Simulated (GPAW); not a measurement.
# Cost against accuracy in the optics of GaN

How far do the settings move the optical read-outs of GaN?

Program: GPAW 26.7.0. Level of theory: DFT, PBE, plane-wave PAW (GPAW data sets), scalar-relativistic, RPA, optical limit. Results are calculated unless marked as measured.

**1. The starting structure**

The structure is cubic, space group F-43m (No. 216). The conventional cell has a = 4.507 Å, b = 4.507 Å, c = 4.507 Å, α = 90.00°, β = 90.00°, γ = 90.00°. Ga has 4 N at 1.95 Å nearest. Nearest to N lie 4 Ga at 1.95 Å. Farther neighbours and most contacts between anions are not listed.

Structure file:

```
Ga N
1.0
     0.00000    2.25350    2.25350
     2.25350    0.00000    2.25350
     2.25350    2.25350    0.00000
Ga N
1 1
Direct
  0.00000 0.00000 0.00000
  0.25000 0.25000 0.25000
```

**2. Bands for the response**

The response needs many more empty bands than the density does.

This step: DFT, PBE, plane-wave PAW (GPAW data sets), scalar-relativistic, bands at fixed density (GPAW 26.7.0).

nscf.py

```python
from ase.dft.bandgap import bandgap
from gpaw import GPAW, FermiDirac

calc = GPAW('gs.gpw').fixed_density(kpts={'size': (16, 16, 16), 'gamma': True}, nbands=26, convergence={'bands': 20},
                                    occupations=FermiDirac(0.001), txt='nscf.txt')
print('gap (eV)', bandgap(calc, output=None)[0])
print('direct gap (eV)', bandgap(calc, direct=True, output=None)[0])
print('top band over the Fermi level (eV)', min(calc.get_eigenvalues(kpt=k)[19] for k in range(len(calc.get_ibz_k_points()))) - calc.get_fermi_level())
calc.write('full.gpw', mode='all')
```

Started as:

```bash
$ OMP_NUM_THREADS=1 python nscf.py
```

Numbers of over 12 decimals in the logs are rounded to 6 here.

Output:

```text
Diagonalizing LCAO Hamiltonian
Converting LCAO to pw mode
convergence criteria:
- Maximum integral of absolute [eigenst]ate change: 4e-08 eV^2 / valence electron
maximum number of iterations: 150

SCF iterations
|iter     |      energy | eigst |  dens |
|iter:   1||             | +3.26 |       |
|iter:   2||             | +1.28 |       |
|iter:   3||             | -1.49 |       |
|iter:   4||             | -3.52 |       |
|iter:   5||             | -5.84 |       |
|iter:   6||             | -7.09 |       |
|iter:   7||             | -8.04c|       |
SCF steps: 7
  __  _  _
 | _ |_)|_||  |
 |__||  | ||/\| - 26.7.0

Versions:
  Python: 3.12.14
  ASE:    3.29.0
  Numpy:  2.5.5
  Scipy:  1.18.1
  Libxc:  7.0.0

Input parameters:
  mode=PW(ecut=550.0),
  convergence={'bands': 20},
  gpts=array([18, 18, 18]),
  kpts=MonkhorstPack(size=(16, 16, 16), gamma=True),
  maxiter=150,
  nbands=26,
  occupations=Occupations(name='fermi-dirac', width=0.001, fixmagmom=False),
  parallel={},
  xc=XC(name='PBE')

--- standard output ---
gap (eV) 1.763549
direct gap (eV) 1.763549
top band over the Fermi level (eV) 32.142831
```

Wall time 30 s (1 thread of Arm Neoverse V2, shared host); peak memory 0.19 GiB.

This step gave:

```
gap on the k-mesh      : 1.764 eV
direct gap on the mesh : 1.764 eV
```

**3. Dielectric function, RPA**

Local fields let the induced charge screen the field inside the cell, which as a rule lowers ε, most along directions where the density is uneven.

This step: DFT, PBE, plane-wave PAW (GPAW data sets), scalar-relativistic, RPA, optical limit (GPAW 26.7.0).

df.py

```python
from gpaw.response.df import DielectricFunction

df = DielectricFunction('full.gpw', frequencies={'type': 'nonlinear', 'domega0': 0.03, 'omega2': 8},
                        ecut=70,
                        eta=0.12,
                        nbands=20,
                        txt='df.txt')
for direction in ['x']:
    df.get_dielectric_function(xc='RPA', direction=direction, filename=f'df_{direction}.csv')
```

Started as:

```bash
$ OMP_NUM_THREADS=1 python df.py
```

Output:

```text
Using integrator: PointIntegrator
NonLinearFrequencyDescriptor(from 0.000 to 54.352 eV, 476 points)
Nonperiodic BCs:  [False False False]
Using integrator: PointIntegrator
NonLinearFrequencyDescriptor(from 0.000 to 54.352 eV, 476 points)
Nonperiodic BCs:  [False False False]

Calculating chi0 body with:
    Ground state adapter containing:
    Number of spins: 1
    Number of kpoints: 4096
    Number of irreducible kpoints: 145
    Number of completely occupied states: 4
    Number of partially occupied states: 4

    Linear response parametrization:
    q_c: [0.0, 0.0, 0.0]
[...]
Calculating chi0 optical extensions with:
    Ground state adapter containing:
    Number of spins: 1
    Number of kpoints: 4096
    Number of irreducible kpoints: 145
    Number of completely occupied states: 4
    Number of partially occupied states: 4

    Linear response parametrization:
    Number of frequency points: 476
    Planewave cutoff: 70.0
    Number of bands: 20
    Number of planewaves: 27
    Broadening (eta): 0.12
Integrating chi0 head and wings.

Symmetries of q_c:
    Direct symmetries (Uq -> q): 24
    Indirect symmetries (TUq -> q): 24
In total 48 allowed symmetries.

145 groups of equivalent kpoints. 96.4599609375% reduction.

Integral kind: spectral function wings
```

Run time: 5 s. Hardware: 1 thread; peak memory 0.21 GiB.

Numbers from this step:

| Property | Result |
| --- | --- |
| electronic dielectric constant ε∞, mean over x, y and z (by symmetry where fewer were run) | 5.649 |
| main peak of Im epsilon, first axis | 7.325 eV |

The Im ε, E ∥ x has structure finer than the step of the table below, so its rows give means over 0.5 eV, whole bins alone (the curve runs from 0 to 14.0 eV). Peaks (eV: height): 6.55: 7.90, 7.32: 8.21, 9.22: 5.85, 11.79: 5.76.

Values under the direct gap are tails of Lorentzian lines. Table of Im ε, E ∥ x by photon energy; means over each step:

| photon energy (eV) | Im ε, E ∥ x |
| --- | --- |
| 0.5 | 0.0225 |
| 1.0 | 0.0573 |
| 1.5 | 0.234 |
| 2.0 | 0.734 |
| 2.5 | 1.26 |
| 3.0 | 1.74 |
| 3.5 | 1.50 |
| 4.0 | 2.18 |
| 4.5 | 2.22 |
| 5.0 | 2.85 |
| 5.5 | 3.74 |
| 6.0 | 5.57 |
| 6.5 | 7.06 |
| 7.0 | 7.25 |
| 7.5 | 7.65 |
| 8.0 | 5.25 |
| 8.5 | 3.62 |
| 9.0 | 4.81 |
| 9.5 | 5.60 |
| 10.0 | 5.03 |
| 10.5 | 4.11 |
| 11.0 | 3.90 |
| 11.5 | 5.01 |
| 12.0 | 5.20 |
| 12.5 | 4.17 |
| 13.0 | 2.99 |
| 13.5 | 2.51 |

**4. Scissors of 0.25 eV**

A scissors shift moves all empty bands up rigidly, as a cheap stand-in for the quasiparticle correction.

df.py, as its differences from that of step 3:

```diff
@@ -6,2 +6,3 @@
                         nbands=20,
+                        eshift=0.25,
                         txt='df.txt')
```

Started as:

```bash
$ OMP_NUM_THREADS=1 python df.py
```

Output:

```text
Using integrator: PointIntegrator
NonLinearFrequencyDescriptor(from 0.000 to 54.352 eV, 476 points)
Nonperiodic BCs:  [False False False]
Using integrator: PointIntegrator
NonLinearFrequencyDescriptor(from 0.000 to 54.352 eV, 476 points)
Nonperiodic BCs:  [False False False]

Calculating chi0 body with:
    Ground state adapter containing:
    Number of spins: 1
    Number of kpoints: 4096
    Number of irreducible kpoints: 145
    Number of completely occupied states: 4
    Number of partially occupied states: 4

    Linear response parametrization:
    q_c: [0.0, 0.0, 0.0]
[...]
Calculating chi0 optical extensions with:
    Ground state adapter containing:
    Number of spins: 1
    Number of kpoints: 4096
    Number of irreducible kpoints: 145
    Number of completely occupied states: 4
    Number of partially occupied states: 4

    Linear response parametrization:
    Number of frequency points: 476
    Planewave cutoff: 70.0
    Number of bands: 20
    Number of planewaves: 27
    Broadening (eta): 0.12
Integrating chi0 head and wings.

Symmetries of q_c:
    Direct symmetries (Uq -> q): 24
    Indirect symmetries (TUq -> q): 24
In total 48 allowed symmetries.

145 groups of equivalent kpoints. 96.4599609375% reduction.

Integral kind: spectral function wings
```

Elapsed: 5 s, on 1 thread; peak memory 0.21 GiB.

Read-outs, printed or worked out from the files:

```
electronic dielectric constant ε∞, mean over x, y and z (by symmetry where fewer were run) : 5.470
main peak of Im epsilon, first axis                                                        : 7.726 eV
```

The Im ε has structure finer than the step of the table below, so its rows give means over 0.5 eV, whole bins alone (the curve runs from 0 to 14.0 eV). Peaks (eV: height): base run 6.55: 7.90, 7.32: 8.21, 9.22: 5.85, 11.79: 5.76; scissors of 0.25 eV 7.73: 8.22, 9.42: 5.87, 12.10: 5.78.

The runs together. The Im ε by photon energy; means over each step:

```csv
photon energy (eV),base run,scissors of 0.25 eV
0.5,0.0225,0.0179
1.0,0.0573,0.0421
1.5,0.234,0.0999
2.0,0.734,0.431
2.5,1.26,1.15
3.0,1.74,1.29
3.5,1.50,1.81
4.0,2.18,1.84
4.5,2.22,2.11
5.0,2.85,2.44
5.5,3.74,3.38
6.0,5.57,4.74
6.5,7.06,6.08
7.0,7.25,7.37
7.5,7.65,7.76
8.0,5.25,6.37
8.5,3.62,4.36
9.0,4.81,3.76
9.5,5.60,5.63
10.0,5.03,5.51
10.5,4.11,4.33
11.0,3.90,3.98
11.5,5.01,4.31
12.0,5.20,5.51
12.5,4.17,4.45
13.0,2.99,3.83
13.5,2.51,2.51
```

ε∞ goes from 5.65 to 5.47 and the main peak goes from 7.33 to 7.73 eV, at about the same cost with the bands' step included (this step alone took 5 s, against 5 s).

**5. Scissors of 0.5 eV**

df.py, as its differences from that of step 4:

```diff
@@ -6,3 +6,3 @@
                         nbands=20,
-                        eshift=0.25,
+                        eshift=0.5,
                         txt='df.txt')
```

Started as:

```bash
$ OMP_NUM_THREADS=1 python df.py
```

Output:

```text
Using integrator: PointIntegrator
NonLinearFrequencyDescriptor(from 0.000 to 54.352 eV, 476 points)
Nonperiodic BCs:  [False False False]
Using integrator: PointIntegrator
NonLinearFrequencyDescriptor(from 0.000 to 54.352 eV, 476 points)
Nonperiodic BCs:  [False False False]

Calculating chi0 body with:
    Ground state adapter containing:
    Number of spins: 1
    Number of kpoints: 4096
    Number of irreducible kpoints: 145
    Number of completely occupied states: 4
    Number of partially occupied states: 4

    Linear response parametrization:
    q_c: [0.0, 0.0, 0.0]
[...]
Calculating chi0 optical extensions with:
    Ground state adapter containing:
    Number of spins: 1
    Number of kpoints: 4096
    Number of irreducible kpoints: 145
    Number of completely occupied states: 4
    Number of partially occupied states: 4

    Linear response parametrization:
    Number of frequency points: 476
    Planewave cutoff: 70.0
    Number of bands: 20
    Number of planewaves: 27
    Broadening (eta): 0.12
Integrating chi0 head and wings.

Symmetries of q_c:
    Direct symmetries (Uq -> q): 24
    Indirect symmetries (TUq -> q): 24
In total 48 allowed symmetries.

145 groups of equivalent kpoints. 96.4599609375% reduction.

Integral kind: spectral function wings
```

The job ended after 5.1 s (1 thread; peak memory 0.21 GiB).

This step gave:

| Item | Value |
| --- | --- |
| electronic dielectric constant ε∞, mean over x, y and z (by symmetry where fewer were run) | 5.308 |
| main peak of Im epsilon, first axis | 7.971 eV |

The Im ε has structure finer than the step of the table below, so its rows give means over 0.5 eV, whole bins alone (the curve runs from 0 to 14.0 eV). Peaks (eV: height): base run 6.55: 7.90, 7.32: 8.21, 9.22: 5.85, 11.79: 5.76; scissors of 0.5 eV 7.97: 8.22, 9.68: 5.89, 12.34: 5.80.

The runs together. Im ε against photon energy; means over each step:

```csv
photon energy (eV),base run,scissors of 0.5 eV
0.5,0.0225,0.0147
1.0,0.0573,0.0331
1.5,0.234,0.0653
2.0,0.734,0.240
2.5,1.26,0.740
3.0,1.74,1.26
3.5,1.50,1.75
4.0,2.18,1.50
4.5,2.22,2.18
5.0,2.85,2.22
5.5,3.74,2.85
6.0,5.57,3.75
6.5,7.06,5.58
7.0,7.25,7.07
7.5,7.65,7.26
8.0,5.25,7.66
8.5,3.62,5.26
9.0,4.81,3.63
9.5,5.60,4.82
10.0,5.03,5.60
10.5,4.11,5.03
11.0,3.90,4.11
11.5,5.01,3.92
12.0,5.20,5.01
12.5,4.17,5.21
13.0,2.99,4.18
13.5,2.51,3.00
```

ε∞ goes from 5.65 to 5.31 and the main peak goes from 7.33 to 7.97 eV, at about the same cost with the bands' step included (this step alone took 5.1 s, against 5 s).

**6. Scissors of 0.75 eV**

df.py, as its differences from that of step 5:

```diff
@@ -6,3 +6,3 @@
                         nbands=20,
-                        eshift=0.5,
+                        eshift=0.75,
                         txt='df.txt')
```

Started as:

```bash
$ OMP_NUM_THREADS=1 python df.py
```

Output:

```text
Using integrator: PointIntegrator
NonLinearFrequencyDescriptor(from 0.000 to 54.352 eV, 476 points)
Nonperiodic BCs:  [False False False]
Using integrator: PointIntegrator
NonLinearFrequencyDescriptor(from 0.000 to 54.352 eV, 476 points)
Nonperiodic BCs:  [False False False]

Calculating chi0 body with:
    Ground state adapter containing:
    Number of spins: 1
    Number of kpoints: 4096
    Number of irreducible kpoints: 145
    Number of completely occupied states: 4
    Number of partially occupied states: 4

    Linear response parametrization:
    q_c: [0.0, 0.0, 0.0]
[...]
Calculating chi0 optical extensions with:
    Ground state adapter containing:
    Number of spins: 1
    Number of kpoints: 4096
    Number of irreducible kpoints: 145
    Number of completely occupied states: 4
    Number of partially occupied states: 4

    Linear response parametrization:
    Number of frequency points: 476
    Planewave cutoff: 70.0
    Number of bands: 20
    Number of planewaves: 27
    Broadening (eta): 0.12
Integrating chi0 head and wings.

Symmetries of q_c:
    Direct symmetries (Uq -> q): 24
    Indirect symmetries (TUq -> q): 24
In total 48 allowed symmetries.

145 groups of equivalent kpoints. 96.4599609375% reduction.

Integral kind: spectral function wings
```

Elapsed: 5 s, on 1 thread; peak memory 0.21 GiB.

Numbers from this step:

| Property | Result |
| --- | --- |
| electronic dielectric constant ε∞, mean over x, y and z (by symmetry where fewer were run) | 5.162 |
| main peak of Im epsilon, first axis | 8.089 eV |

The Im ε has structure finer than the step of the table below, so its rows give means over 0.5 eV, whole bins alone (the curve runs from 0 to 14.0 eV). Peaks (eV: height): base run 6.55: 7.90, 7.32: 8.21, 9.22: 5.85, 11.79: 5.76; scissors of 0.75 eV 8.09: 8.24, 9.96: 5.87, 12.59: 5.80.

The runs together. Table of Im ε by photon energy; means over each step:

```csv
photon energy (eV),base run,scissors of 0.75 eV
0.5,0.0225,0.0123
1.0,0.0573,0.0270
1.5,0.234,0.0492
2.0,0.734,0.105
2.5,1.26,0.435
3.0,1.74,1.15
3.5,1.50,1.30
4.0,2.18,1.82
4.5,2.22,1.84
5.0,2.85,2.11
5.5,3.74,2.45
6.0,5.57,3.38
6.5,7.06,4.75
7.0,7.25,6.09
7.5,7.65,7.37
8.0,5.25,7.78
8.5,3.62,6.37
9.0,4.81,4.36
9.5,5.60,3.76
10.0,5.03,5.64
10.5,4.11,5.52
11.0,3.90,4.34
11.5,5.01,3.99
12.0,5.20,4.31
12.5,4.17,5.52
13.0,2.99,4.46
13.5,2.51,3.83
```

ε∞ goes from 5.65 to 5.16 and the main peak goes from 7.33 to 8.09 eV, at about the same cost with the bands' step included (this step alone took 5 s, against 5 s).

**7. Scissors of 1 eV**

The gap is opened by hand; the transitions move up and the static response falls.

df.py, as its differences from that of step 6:

```diff
@@ -6,3 +6,3 @@
                         nbands=20,
-                        eshift=0.75,
+                        eshift=1,
                         txt='df.txt')
```

Started as:

```bash
$ OMP_NUM_THREADS=1 python df.py
```

Output:

```text
Using integrator: PointIntegrator
NonLinearFrequencyDescriptor(from 0.000 to 54.352 eV, 476 points)
Nonperiodic BCs:  [False False False]
Using integrator: PointIntegrator
NonLinearFrequencyDescriptor(from 0.000 to 54.352 eV, 476 points)
Nonperiodic BCs:  [False False False]

Calculating chi0 body with:
    Ground state adapter containing:
    Number of spins: 1
    Number of kpoints: 4096
    Number of irreducible kpoints: 145
    Number of completely occupied states: 4
    Number of partially occupied states: 4

    Linear response parametrization:
    q_c: [0.0, 0.0, 0.0]
[...]
Calculating chi0 optical extensions with:
    Ground state adapter containing:
    Number of spins: 1
    Number of kpoints: 4096
    Number of irreducible kpoints: 145
    Number of completely occupied states: 4
    Number of partially occupied states: 4

    Linear response parametrization:
    Number of frequency points: 476
    Planewave cutoff: 70.0
    Number of bands: 20
    Number of planewaves: 27
    Broadening (eta): 0.12
Integrating chi0 head and wings.

Symmetries of q_c:
    Direct symmetries (Uq -> q): 24
    Indirect symmetries (TUq -> q): 24
In total 48 allowed symmetries.

145 groups of equivalent kpoints. 96.4599609375% reduction.

Integral kind: spectral function wings
```

Wall time 5 s (1 thread); peak memory 0.21 GiB.

Read-outs, printed or worked out from the files:

* electronic dielectric constant ε∞, mean over x, y and z (by symmetry where fewer were run): 5.026
* main peak of Im epsilon, first axis: 8.335 eV

The Im ε has structure finer than the step of the table below, so its rows give means over 0.5 eV, whole bins alone (the curve runs from 0 to 14.0 eV). Peaks (eV: height): base run 6.55: 7.90, 7.32: 8.21, 9.22: 5.85, 11.79: 5.76; scissors of 1 eV 7.55: 7.93, 8.33: 8.25, 10.17: 5.87, 12.83: 5.81.

The runs together. The Im ε by photon energy; means over each step:

| photon energy (eV) | base run | scissors of 1 eV |
| --- | --- | --- |
| 0.5 | 0.0225 | 0.0105 |
| 1.0 | 0.0573 | 0.0226 |
| 1.5 | 0.234 | 0.0393 |
| 2.0 | 0.734 | 0.0704 |
| 2.5 | 1.26 | 0.245 |
| 3.0 | 1.74 | 0.744 |
| 3.5 | 1.50 | 1.27 |
| 4.0 | 2.18 | 1.75 |
| 4.5 | 2.22 | 1.51 |
| 5.0 | 2.85 | 2.18 |
| 5.5 | 3.74 | 2.23 |
| 6.0 | 5.57 | 2.86 |
| 6.5 | 7.06 | 3.75 |
| 7.0 | 7.25 | 5.58 |
| 7.5 | 7.65 | 7.08 |
| 8.0 | 5.25 | 7.26 |
| 8.5 | 3.62 | 7.68 |
| 9.0 | 4.81 | 5.26 |
| 9.5 | 5.60 | 3.63 |
| 10.0 | 5.03 | 4.82 |
| 10.5 | 4.11 | 5.61 |
| 11.0 | 3.90 | 5.04 |
| 11.5 | 5.01 | 4.12 |
| 12.0 | 5.20 | 3.92 |
| 12.5 | 4.17 | 5.02 |
| 13.0 | 2.99 | 5.22 |
| 13.5 | 2.51 | 4.18 |

ε∞ goes from 5.65 to 5.03 and the main peak goes from 7.33 to 8.34 eV, at about the same cost with the bands' step included (this step alone took 5 s, against 5 s).

**8. Scissors of 1.5 eV**

df.py, as its differences from that of step 7:

```diff
@@ -6,3 +6,3 @@
                         nbands=20,
-                        eshift=1,
+                        eshift=1.5,
                         txt='df.txt')
```

Started as:

```bash
$ OMP_NUM_THREADS=1 python df.py
```

Output:

```text
Using integrator: PointIntegrator
NonLinearFrequencyDescriptor(from 0.000 to 54.352 eV, 476 points)
Nonperiodic BCs:  [False False False]
Using integrator: PointIntegrator
NonLinearFrequencyDescriptor(from 0.000 to 54.352 eV, 476 points)
Nonperiodic BCs:  [False False False]

Calculating chi0 body with:
    Ground state adapter containing:
    Number of spins: 1
    Number of kpoints: 4096
    Number of irreducible kpoints: 145
    Number of completely occupied states: 4
    Number of partially occupied states: 4

    Linear response parametrization:
    q_c: [0.0, 0.0, 0.0]
[...]
Calculating chi0 optical extensions with:
    Ground state adapter containing:
    Number of spins: 1
    Number of kpoints: 4096
    Number of irreducible kpoints: 145
    Number of completely occupied states: 4
    Number of partially occupied states: 4

    Linear response parametrization:
    Number of frequency points: 476
    Planewave cutoff: 70.0
    Number of bands: 20
    Number of planewaves: 27
    Broadening (eta): 0.12
Integrating chi0 head and wings.

Symmetries of q_c:
    Direct symmetries (Uq -> q): 24
    Indirect symmetries (TUq -> q): 24
In total 48 allowed symmetries.

145 groups of equivalent kpoints. 96.4599609375% reduction.

Integral kind: spectral function wings
```

Elapsed: 5.1 s, on 1 thread; peak memory 0.21 GiB.

Numbers from this step:

```
electronic dielectric constant ε∞, mean over x, y and z (by symmetry where fewer were run) : 4.785
main peak of Im epsilon, first axis                                                        : 8.837 eV
```

The Im ε has structure finer than the step of the table below, so its rows give means over 0.5 eV, whole bins alone (the curve runs from 0 to 14.0 eV). Peaks (eV: height): base run 6.55: 7.90, 7.32: 8.21, 9.22: 5.85, 11.79: 5.76; scissors of 1.5 eV 8.83: 8.26, 10.66: 5.86, 13.34: 5.81.

The runs together. Table of Im ε by photon energy; means over each step:

```csv
photon energy (eV),base run,scissors of 1.5 eV
0.5,0.0225,0.00795
1.0,0.0573,0.0168
1.5,0.234,0.0277
2.0,0.734,0.0435
2.5,1.26,0.0739
3.0,1.74,0.248
3.5,1.50,0.747
4.0,2.18,1.27
4.5,2.22,1.75
5.0,2.85,1.51
5.5,3.74,2.18
6.0,5.57,2.23
6.5,7.06,2.86
7.0,7.25,3.75
7.5,7.65,5.59
8.0,5.25,7.08
8.5,3.62,7.27
9.0,4.81,7.68
9.5,5.60,5.28
10.0,5.03,3.64
10.5,4.11,4.82
11.0,3.90,5.62
11.5,5.01,5.04
12.0,5.20,4.12
12.5,4.17,3.92
13.0,2.99,5.02
13.5,2.51,5.23
```

ε∞ goes from 5.65 to 4.78 and the main peak goes from 7.33 to 8.84 eV, at about the same cost with the bands' step included (this step alone took 5.1 s, against 5 s).

**9. The ladder**

Times include the step that made the bands; memory is that of the last step alone.

Times are for 1 thread of Arm Neoverse V2, shared host. The runs compared:

```csv
no.,run,"electronic dielectric constant ε∞, mean over x, y and z (by symmetry where fewer were run)","main peak of Im epsilon, first axis (eV)",time,memory (GiB)
1,"dielectric function, RPA",5.649,7.325,35 s,0.21
2,scissors of 0.25 eV,5.470,7.726,35 s,0.21
3,scissors of 0.5 eV,5.308,7.971,36 s,0.21
4,scissors of 0.75 eV,5.162,8.089,35 s,0.21
5,scissors of 1 eV,5.026,8.335,35 s,0.21
6,scissors of 1.5 eV,4.785,8.837,35 s,0.21
```

**10. Results**

```json
{"electronic dielectric constant ε∞, mean over x, y and z (by symmetry where fewer were run) (RPA)": "5.65", "main peak of Im epsilon, first axis": "7.33 eV"}
```

**Reading.** ε∞ moves most in “scissors of 1.5 eV” (-15 %), “scissors of 1 eV” (-11 %) and “scissors of 0.75 eV” (-9 %). On the mesh the gap is 1.76 eV and the least direct gap 1.76 eV. Across the runs of step 9 the electronic dielectric constant ε∞, mean over x, y and z (by symmetry where fewer were run) runs from 4.78 (scissors of 1.5 eV) to 5.65 (dielectric function, RPA). Excitons and phonon-assisted transitions are missing; PBE gaps are as a rule too small, which pulls the onset down and ε∞ up. The sum runs over mesh points, so small or evenly spaced maxima can still be ripples of the mesh.

[Machine, clock and banner lines and Python warnings are left out of the logs.]

[Logs are printed without paths, hosts, clocks, repeated set-up lines and the standing remarks that a program may print on its own settings, such as how far it seeks lower states.]

[Hosts, paths, dates, database ids (printed as entryN), source tags and the programs' standing remarks are cut or masked in the printed files.]
